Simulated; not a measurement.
## Preparing Ga2O3 (R-3c) as a host crystal

Aim: the runs on the perfect crystal Ga2O3 (R-3c) that a defect calculation needs first.

Program: an electronic-structure code. Level of theory: plane-wave PAW DFT, PBE; relaxation of the host's cell and atoms; PAW set soft_1, in the first sound run; inputs show where later runs differ. Results are calculated unless marked as measured.

## 1. Starting point

It takes space group R-3c (No. 167, trigonal). Conventional cell: a = 4.997 Å, b = 4.997 Å, c = 13.451 Å, α = 90.00°, β = 90.00°, γ = 120.00°. Nearest to Ga lie 6 O at 1.93 to 2.08 Å. Nearest to O lie 4 Ga at 1.93 to 2.08 Å. Farther neighbours and most contacts between anions are not listed.

## 2. Host cell relaxation

Lattice and positions are set free, within the symmetry that the program keeps.

Contents of cell/input.yaml:

```yaml
crystal:
  lattice:
    - [2.4986992, 1.4426247, 4.4835498]
    - [-2.4986992, 1.4426247, 4.4835498]
    - [0.0, -2.8852493, 4.4835498]
  atoms:
    - { symbol: Ga, position: [0.85558558, 0.85558558, 0.85558558] }
    - { symbol: Ga, position: [0.64441442, 0.64441442, 0.64441442] }
    - { symbol: Ga, position: [0.14441442, 0.14441442, 0.14441442] }
    - { symbol: Ga, position: [0.35558558, 0.35558558, 0.35558558] }
    - { symbol: O, position: [0.75, 0.44683282, 0.05316718] }
    - { symbol: O, position: [0.44683282, 0.05316718, 0.75] }
    - { symbol: O, position: [0.05316718, 0.75, 0.44683282] }
    - { symbol: O, position: [0.25, 0.55316718, 0.94683282] }
    - { symbol: O, position: [0.94683282, 0.25, 0.55316718] }
    - { symbol: O, position: [0.55316718, 0.94683282, 0.25] }
basis:
  ecutwfc: 420
  xc_grid: 2
hamiltonian:
  xc: pbe
  pseudopotentials: { kind: paw, paw: { folder: soft_1 } }
kpoints:
  mp_grid: { grid: [7, 7, 7] }
scf:
  occupations: { method: fixed }
  max_iter: 100
relax:
  f_tol: 0.005
  max_steps: 60
  cell: {}
output:
  forces: true
  stress: true
checkpoint:
  write: "../cell.run"
  compress: false
  write_wavefunctions: false
  write_every: 100000
```

Run with:

```bash
dft run input.yaml --threads 4 --pin off --max-ram 7536MiB --backend cpu --events-out ev --progress --plain --runs-dir out
```

Numbers of over 12 decimals in the logs are rounded to 6 here.

What it wrote:

```text
[... repeated set-up lines and file paths are left out, and long positions are rounded to six places ...]
Engine: dft, aarch64-unknown-linux-gnu
Pseudopotentials: kind: paw
Pseudopotential: Ga, paw, valence charge 13, recommended cutoff 420 eV (normal), soft_1/Ga.paw
Pseudopotential: O, paw, valence charge 6, recommended cutoff 420 eV (normal), soft_1/O.paw
Functional definition: PBE
  parameter kappa = 0.804
  parameter beta = 0.066725
  exchange = pbe_x(kappa = kappa, mu = beta*pi^2/3)
  correlation = pbe_c(beta = beta)
Crystal: 10 atoms, lattice volume = 96.971 Å³
Basis set: ecut = 420 eV, 1899 PW (Γ), exchange–correlation on 72×72×72 points (8 copies of the dense FFT grid, shifted against one another)
Bands: 54, of which v1, the nominal top of the filled ones, is band 44 counted from 1 (43 counted from 0)
Symmetry: 12 space group operations
Space group: R-3c (ITA 167), of the structure as read, at distance tolerance 4.6e-5 Å
k-points: 44 of 343
Non-local potential: Ga, projectors of the file, l = 0: 2, l = 1: 2, l = 2: 3, l = 3: 1
Non-local potential: O, projectors of the file, l = 0: 2, l = 1: 2, l = 2: 1
PAW form: soft (Blöchl's): semilocal exchange-correlation on the pseudo side does not see the compensation charge
PAW one-centre angular grid: Ga, 590 points (default); XC on 64 Gauss nodes
PAW one-centre angular grid: O, 110 points (default); XC on 64 Gauss nodes
Initial density: superposition of atomic densities (chi_scale 0.1, normalization cell, long waves kept (reshape's long-wave potential 0.00 eV rms))
Initial wavefunctions: pseudopotential atomic-orbital guess
Functional: x = pbe(κ = 0.804, μ = 0.219515), c = pbe(β = 0.066725)
SCF iter   1: F=—  HF=-18542.034342 eV  |F-HF|=—  |Δ(HF+E_count)|=         —  Δρ=1.26e-1  dr2=6.80e0  ethr=3.10e-3  ⟨swp⟩=4.0  Hψ=6881  notcnv=0  defer=263
preconditioner: auto → Resta (q_TF=auto, 2.685 Å⁻¹)  ε∞=4.4  [insulator: Δε(μ)=3.146 eV  Ē_g=19.167 eV  n_scr=26 (ndim 8)  ℏωp=35.4 eV  f_vac=0.000  ε∞_Penn≈4.4]
SCF iter   2: F=—  HF=-18540.314659 eV  |F-HF|=—  |Δ(HF+E_count)|=    1.72e0  Δρ=5.68e-2  dr2=1.37e0  ethr=3.10e-3  ⟨swp⟩=2.0  Hψ=4568  notcnv=0  defer=274
SCF iter   3: F=—  HF=-18539.811059 eV  |F-HF|=—  |Δ(HF+E_count)|=   5.04e-1  Δρ=1.57e-2  dr2=1.62e-1  ethr=1.56e-3  ⟨swp⟩=3.0  Hψ=3373  notcnv=0  defer=227
automatic band count: iteration 3 solves 52 bands in place of 54: the levels show a gap, and the empty bands left out lie too high to hold charge; the band table lists the bands solved (type scf.n_extra_bands for more)
SCF iter   4: F=—  HF=-18539.759100 eV  |F-HF|=—  |Δ(HF+E_count)|=   5.20e-2  Δρ=4.59e-3  dr2=1.70e-2  ethr=1.84e-4  ⟨swp⟩=2.0  Hψ=3942  notcnv=0  defer=263
SCF iter   5: F=—  HF=-18539.770267 eV  |F-HF|=—  |Δ(HF+E_count)|=   1.12e-2  Δρ=2.48e-3  dr2=4.67e-3  ethr=1.93e-5  ⟨swp⟩=2.0  Hψ=4075  notcnv=0  defer=264
SCF iter   6: F=—  HF=-18539.772625 eV  |F-HF|=—  |Δ(HF+E_count)|=   2.36e-3  Δρ=7.82e-4  dr2=6.96e-4  ethr=5.31e-6  ⟨swp⟩=2.0  Hψ=3641  notcnv=0  defer=264
SCF iter   7: F=—  HF=-18539.773120 eV  |F-HF|=—  |Δ(HF+E_count)|=   4.95e-4  Δρ=1.92e-4  dr2=4.21e-5  ethr=7.90e-7  ⟨swp⟩=2.0  Hψ=3935  notcnv=0  defer=264
SCF iter   8: F=—  HF=-18539.773171 eV  |F-HF|=—  |Δ(HF+E_count)|=   5.08e-5  Δρ=2.31e-5  dr2=8.11e-7  ethr=4.78e-8  ⟨swp⟩=2.0  Hψ=4040  notcnv=0  defer=112
SCF iter   9: F=-18539.773172 eV  HF=-18539.773172 eV  |F-HF|=1.28e-8  |Δ(HF+E_count)|=   8.97e-7  Δρ=3.37e-6  dr2=1.25e-8  ethr=1.14e-10  ⟨swp⟩=4.2  Hψ=8353  notcnv=0
SCF 1 converged in 9 iterations: F = -18539.773172 eV  dr2 = 1.25e-8
  greatest PAW one-centre occupation: 0.998 electrons in one spin orbital (limit 2), on the Ga atom at site 2 (counted from 0), in its partial waves of l = 2
relax step   1: F+E_penalty+E_count = -18539.77317174 eV  Δ(F+E_penalty+E_count) = +0.000e0 eV  max|allowed force component| = 4.893e-2 eV/Å  Δτ_max = 0.0000 Å  P = +8.033 GPa  Ω = 96.971 Å³  (9 SCF iters, dr2 threshold 1.00e-7 eV, accepted)
[... the SCF cycles and remarks between the steps are left out from here to the last step ...]
relax step   2: F+E_penalty+E_count = -18539.83750110 eV  Δ(F+E_penalty+E_count) = -6.433e-2 eV  max|allowed force component| = 3.615e-2 eV/Å  Δτ_max = 0.0011 Å  P = +3.268 GPa  Ω = 99.011 Å³  energy of the carried Pulay correction = -6.232e-3 eV  (7 SCF iters, dr2 threshold 1.00e-6 eV, accepted)
relax step   3: F+E_penalty+E_count = -18539.84885770 eV  Δ(F+E_penalty+E_count) = -1.136e-2 eV  max|allowed force component| = 2.099e-2 eV/Å  Δτ_max = 0.0028 Å  P = +0.161 GPa  Ω = 100.431 Å³  energy of the carried Pulay correction = -1.049e-2 eV  (6 SCF iters, dr2 threshold 1.00e-6 eV, accepted)
relax step   4: F+E_penalty+E_count = -18539.84868672 eV  Δ(F+E_penalty+E_count) = +1.710e-4 eV  max|allowed force component| = 9.686e-3 eV/Å  Δτ_max = 0.0010 Å  P = -0.014 GPa  Ω = 100.527 Å³  energy of the carried Pulay correction = -1.078e-2 eV  (4 SCF iters, dr2 threshold 2.87e-7 eV, accepted)
relax step   5: F+E_penalty+E_count = -18539.84873514 eV  Δ(F+E_penalty+E_count) = -4.842e-5 eV  max|allowed force component| = 7.020e-3 eV/Å  Δτ_max = 0.0003 Å  P = -0.012 GPa  Ω = 100.521 Å³  energy of the carried Pulay correction = -1.076e-2 eV  (4 SCF iters, dr2 threshold 2.26e-8 eV, accepted)
relax step   6: F+E_penalty+E_count = -18539.84876724 eV  Δ(F+E_penalty+E_count) = -3.210e-5 eV  max|allowed force component| = 2.055e-4 eV/Å  Δτ_max = 0.0007 Å  P = +0.000 GPa  Ω = 100.514 Å³  energy of the carried Pulay correction = -1.074e-2 eV  (5 SCF iters, dr2 threshold 3.08e-9 eV, accepted)
relax step   7: F+E_penalty+E_count = -18539.86163002 eV  Δ(F+E_penalty+E_count) = -1.286e-2 eV  max|allowed force component| = 5.001e-4 eV/Å  Δτ_max = 0.0000 Å  P = +0.206 GPa  Ω = 100.514 Å³  stress off target by 2.06e-1 GPa  SCF on the basis re-selected at this cell (its energy is not comparable with the rows above)  (7 SCF iters)
relax step   8: F+E_penalty+E_count = -18539.86139644 eV  Δ(F+E_penalty+E_count) = +2.336e-4 eV  max|allowed force component| = 1.656e-4 eV/Å  Δτ_max = 0.0000 Å  P = +0.006 GPa  Ω = 100.615 Å³  energy of the carried Pulay correction = -2.997e-4 eV  (4 SCF iters, dr2 threshold 1.06e-7 eV, accepted)
iter 1 solved again at ethr=1.45e-8 eV; its pass at ethr=3.10e-3 eV (dr2=1.27e-5 eV) is discarded
SCF iter   1: F=—  HF=-18539.861740 eV  |F-HF|=—  |Δ(HF+E_count)|=         —  Δρ=2.20e-5  dr2=8.34e-8  ethr=1.45e-8  ⟨swp⟩=3.8  Hψ=13692  notcnv=0  defer=352
SCF iter   2: F=—  HF=-18539.861737 eV  |F-HF|=—  |Δ(HF+E_count)|=   3.21e-6  Δρ=1.15e-5  dr2=2.89e-8  ethr=9.47e-11  ⟨swp⟩=2.2  Hψ=3687  notcnv=0  defer=233
SCF iter   3: F=—  HF=-18539.861738 eV  |F-HF|=—  |Δ(HF+E_count)|=   7.58e-7  Δρ=3.07e-6  dr2=6.56e-9  ethr=3.28e-11  ⟨swp⟩=2.0  Hψ=3734  notcnv=0  defer=233
SCF iter   4: F=—  HF=-18539.861738 eV  |F-HF|=—  |Δ(HF+E_count)|=   1.34e-8  Δρ=1.30e-6  dr2=6.98e-10  ethr=7.46e-12  ⟨swp⟩=2.0  Hψ=3842  notcnv=0  defer=233
SCF iter   5: F=-18539.861738 eV  HF=-18539.861738 eV  |F-HF|=2.55e-10  |Δ(HF+E_count)|=   1.10e-8  Δρ=2.75e-7  dr2=4.91e-11  ethr=1.00e-12  ⟨swp⟩=2.8  Hψ=8953  notcnv=0
SCF 9 converged in 5 iterations: F = -18539.861738 eV  dr2 = 4.91e-11
relax step   9: F+E_penalty+E_count = -18539.86173761 eV  Δ(F+E_penalty+E_count) = -3.412e-4 eV  max|allowed force component| = 1.461e-4 eV/Å  Δτ_max = 0.0000 Å  P = +0.007 GPa  Ω = 100.615 Å³  stress off target by 7.78e-3 GPa  SCF on the basis re-selected at this cell (its energy is not comparable with the rows above)  (5 SCF iters)
basis re-selected at this cell: Δ(F+E_penalty+E_count) = -3.412e-4 eV, ΔP = +0.001 GPa vs the last step (what re-selecting the basis moved, of the pressure what is left beyond the Pulay correction that the steps carried, after the strain that the cell walked [...]
SCF converged after 5 iterations
Free energy (F): -18539.861738 eV
Harris-Foulkes:  -18539.861738 eV  (|F-HF|=2.55e-10)
Internal energy: -18539.861738 eV  (E = F + TS)
E sigma→0 (E₀):  -18539.861738 eV
Fermi energy:    8.552007 eV
--- Per-component energies (eV) ---
  E_band       = -41.974860
  E_kinetic    = 1460.679799
  E_local      = -6550.872494  (includes V_loc(G=0)·N_el)
  E_nonlocal   = -31.696982
  E_hartree    = 3902.827563
  E_xc         = -676.174952
  E_vxc        = -765.263343  (∫ρ·V_xc dr)
  E_paw        = -8984.219130  (= ΣΔE_a)
  E_vpaw       = -1960.481320  (= ΣTr[D̂ρ^β])
  E_aug_tail   = 0.003720  (compensation charges beyond the density's cutoff)
  E_ewald      = -7660.409263
  E_smearing   = -0.000000  (= −TS)
  E_closure    = 0.000000  (closes the sum)
  Σ components = -18539.861738   (vs F -18539.861738, Δ=0.00e0)
--- Forces (eV/Å), atoms counted from 1 ---
  atom   1  Ga     0.00000000     0.00000000     0.00010541
  atom   2  Ga     0.00000000    -0.00000000    -0.00010541
  atom   3  Ga    -0.00000000    -0.00000000    -0.00010541
  atom   4  Ga     0.00000000     0.00000000     0.00010541
  atom   5  O      0.00007305    -0.00012653     0.00000000
  atom   6  O     -0.00014611    -0.00000000    -0.00000000
  atom   7  O      0.00007305     0.00012653    -0.00000000
  atom   8  O     -0.00007305     0.00012653    -0.00000000
  atom   9  O     -0.00007305    -0.00012653     0.00000000
  atom  10  O      0.00014611     0.00000000     0.00000000
  max |Σ_I F_I| component: 7.54e-18 eV/Å
--- Stress (GPa, compression-positive) ---
        0.007025      -0.000000      -0.000000
       -0.000000       0.007025       0.000000
       -0.000000       0.000000       0.007785
  P = ⅓ Tr σ = 0.0073 GPa (0.073 kbar)
--- Relaxed structure (7 steps of the walk, 7 accepted, 2 SCFs on fresh bases) ---
  F+E_penalty+E_count = -18539.86173761 eV   max|allowed force component| = 1.461e-4 eV/Å   (the final SCF, on the basis selected at the relaxed cell)
  cell:  # Å, volume = 100.6146 Å³
    - [2.528975, 1.460105, 4.541308]
    - [-2.528975, 1.460105, 4.541308]
    - [0, -2.920209, 4.541308]
  atoms:
    - { symbol: Ga, position: [0.855841, 0.855841, 0.855841] }
    - { symbol: Ga, position: [0.644159, 0.644159, 0.644159] }
    - { symbol: Ga, position: [0.144159, 0.144159, 0.144159] }
    - { symbol: Ga, position: [0.355841, 0.355841, 0.355841] }
    - { symbol: O, position: [0.75, 0.446900, 0.053100] }
    - { symbol: O, position: [0.446900, 0.053100, 0.75] }
    - { symbol: O, position: [0.053100, 0.750000, 0.446900] }
    - { symbol: O, position: [0.25, 0.553100, 0.946900] }
    - { symbol: O, position: [0.946900, 0.250000, 0.553100] }
    - { symbol: O, position: [0.553100, 0.946900, 0.250000] }
```

It took 22 s on 4 threads of Arm Neoverse V2, shared host; peak memory 0.56 GiB.

Step by step:

| step | energy less that of the first step (eV) | largest force component (eV/Å) | pressure (GPa) | volume (Å³) |
| --- | --- | --- | --- | --- |
| 1 | 0.0000 | 0.0489 | 8.03 | 96.97 |
| 2 | -0.0643 | 0.0362 | 3.27 | 99.01 |
| 3 | -0.0757 | 0.0210 | 0.16 | 100.43 |
| 4 | -0.0755 | 0.0097 | -0.01 | 100.53 |
| 5 | -0.0756 | 0.0070 | -0.01 | 100.52 |
| 6 | -0.0756 | 0.0002 | 0.00 | 100.51 |
| 7 | -0.0885 | 0.0005 | 0.21 | 100.51 |
| 8 | -0.0882 | 0.0002 | 0.01 | 100.61 |
| 9* | -0.0886 | 0.0001 | 0.01 | 100.61 |

Relaxation steps marked * repeat the geometry before them on a plane-wave basis chosen anew for their cell, so energy and pressure can jump there. The log counts 2 steps on a newly chosen plane-wave basis, not all of them marked here; energy and pressure can jump at such steps.

Forces are held to the 12 operations that the run works with; a distortion that breaks them can't arise in this run.

| conventional cell, symmetrised | before | after | change |
| --- | --- | --- | --- |
| a (Å) | 4.997 | 5.058 | +1.2 % |
| b (Å) | 4.997 | 5.058 | +1.2 % |
| c (Å) | 13.451 | 13.624 | +1.3 % |
| volume (Å³/atom) | 9.70 | 10.06 | +3.8 % |

Numbers from this step:

* pressure: 0.007278 GPa

The relaxation ends with a largest force component of 1.5e-4 eV/Å and a pressure of 0.01 GPa.

## 3. Primitive cell on a dense mesh

A dense mesh gives the host's converged energy, against which the supercell's sampling is tested.

This step: plane-wave PAW DFT, PBE; single point of the host's primitive cell on a dense mesh; PAW set soft_1.

Contents of dense/input.yaml:

```yaml
crystal:
  lattice:
    - [2.5289754452, 1.4601046709, 4.5413080056]
    - [-2.5289754452, 1.4601046709, 4.5413080056]
    - [0.0, -2.9202092912, 4.5413080219]
  atoms:
    - { symbol: Ga, position: [0.8558413517, 0.8558413517, 0.8558413517] }
    - { symbol: Ga, position: [0.6441586483, 0.6441586483, 0.6441586483] }
    - { symbol: Ga, position: [0.1441586483, 0.1441586483, 0.1441586483] }
    - { symbol: Ga, position: [0.3558413517, 0.3558413517, 0.3558413517] }
    - { symbol: O, position: [0.75, 0.4469003098, 0.0530996902] }
    - { symbol: O, position: [0.4469003098, 0.0530996902, 0.75] }
    - { symbol: O, position: [0.0530996902, 0.75, 0.4469003098] }
    - { symbol: O, position: [0.25, 0.5530996902, 0.9469003098] }
    - { symbol: O, position: [0.9469003098, 0.25, 0.5530996902] }
    - { symbol: O, position: [0.5530996902, 0.9469003098, 0.25] }
basis:
  ecutwfc: 420
  xc_grid: 2
hamiltonian:
  xc: pbe
  pseudopotentials: { kind: paw, paw: { folder: soft_1 } }
kpoints:
  mp_grid: { grid: [7, 7, 7] }
scf:
  occupations: { method: fermi_dirac, width: 0.01 }
  max_iter: 80
```

What it wrote:

```text
[...]
Crystal: 10 atoms, lattice volume = 100.615 Å³
Basis set: ecut = 420 eV, 1929 PW (Γ), exchange–correlation on 80×80×80 points (8 copies of the dense FFT grid, shifted against one another)
Bands: 54, of which v1, the nominal top of the filled ones, is band 44 counted from 1 (43 counted from 0)
Symmetry: 12 space group operations
[...]
k-points: 44 of 343
[...]
SCF iter   1: F=—  HF=-18542.044237 eV  |F-HF|=—  |Δ(HF+E_count)|=         —  Δρ=1.22e-1  dr2=6.47e0  ethr=3.10e-3  ⟨swp⟩=5.9  Hψ=8075  notcnv=0
[...]
SCF iter   9: F=-18539.861738 eV  HF=-18539.861738 eV  |F-HF|=7.61e-9  |Δ(HF+E_count)|=   4.65e-7  Δρ=3.32e-6  dr2=1.15e-8  ethr=1.14e-10  ⟨swp⟩=3.0  Hψ=5913  notcnv=0
SCF 1 converged in 9 iterations: F = -18539.861738 eV  dr2 = 1.15e-8
[...]
SCF converged after 9 iterations
Free energy (F): -18539.861738 eV
[...]
Internal energy: -18539.861738 eV  (E = F + TS)
E sigma→0 (E₀):  -18539.861738 eV
Fermi energy:    9.766005 eV
[...]
```

Elapsed: 3.1 s, on 4 threads; peak memory 0.53 GiB.

In the SCF lines HF is the Harris–Foulkes energy and dr2 the Hartree energy of the density residual, in eV; the loop may stop once dr2 is under the threshold and the program's other checks hold. Hψ counts applications of the Hamiltonian.

(Continued in part 2 of 3.)

[Logs are printed without paths, hosts, clocks, repeated set-up lines and the standing remarks that a program may print on its own settings, such as how far it seeks lower states.]

[Hosts, paths, dates, database ids (printed as entryN), source tags and the programs' standing remarks are cut or masked in the printed files.]

[Runs of the host that timed out are not shown.]

[For some hosts the program warned that the k-mesh of the response run may be too coarse for force constants and the static dielectric constant; such warnings are not always shown.]
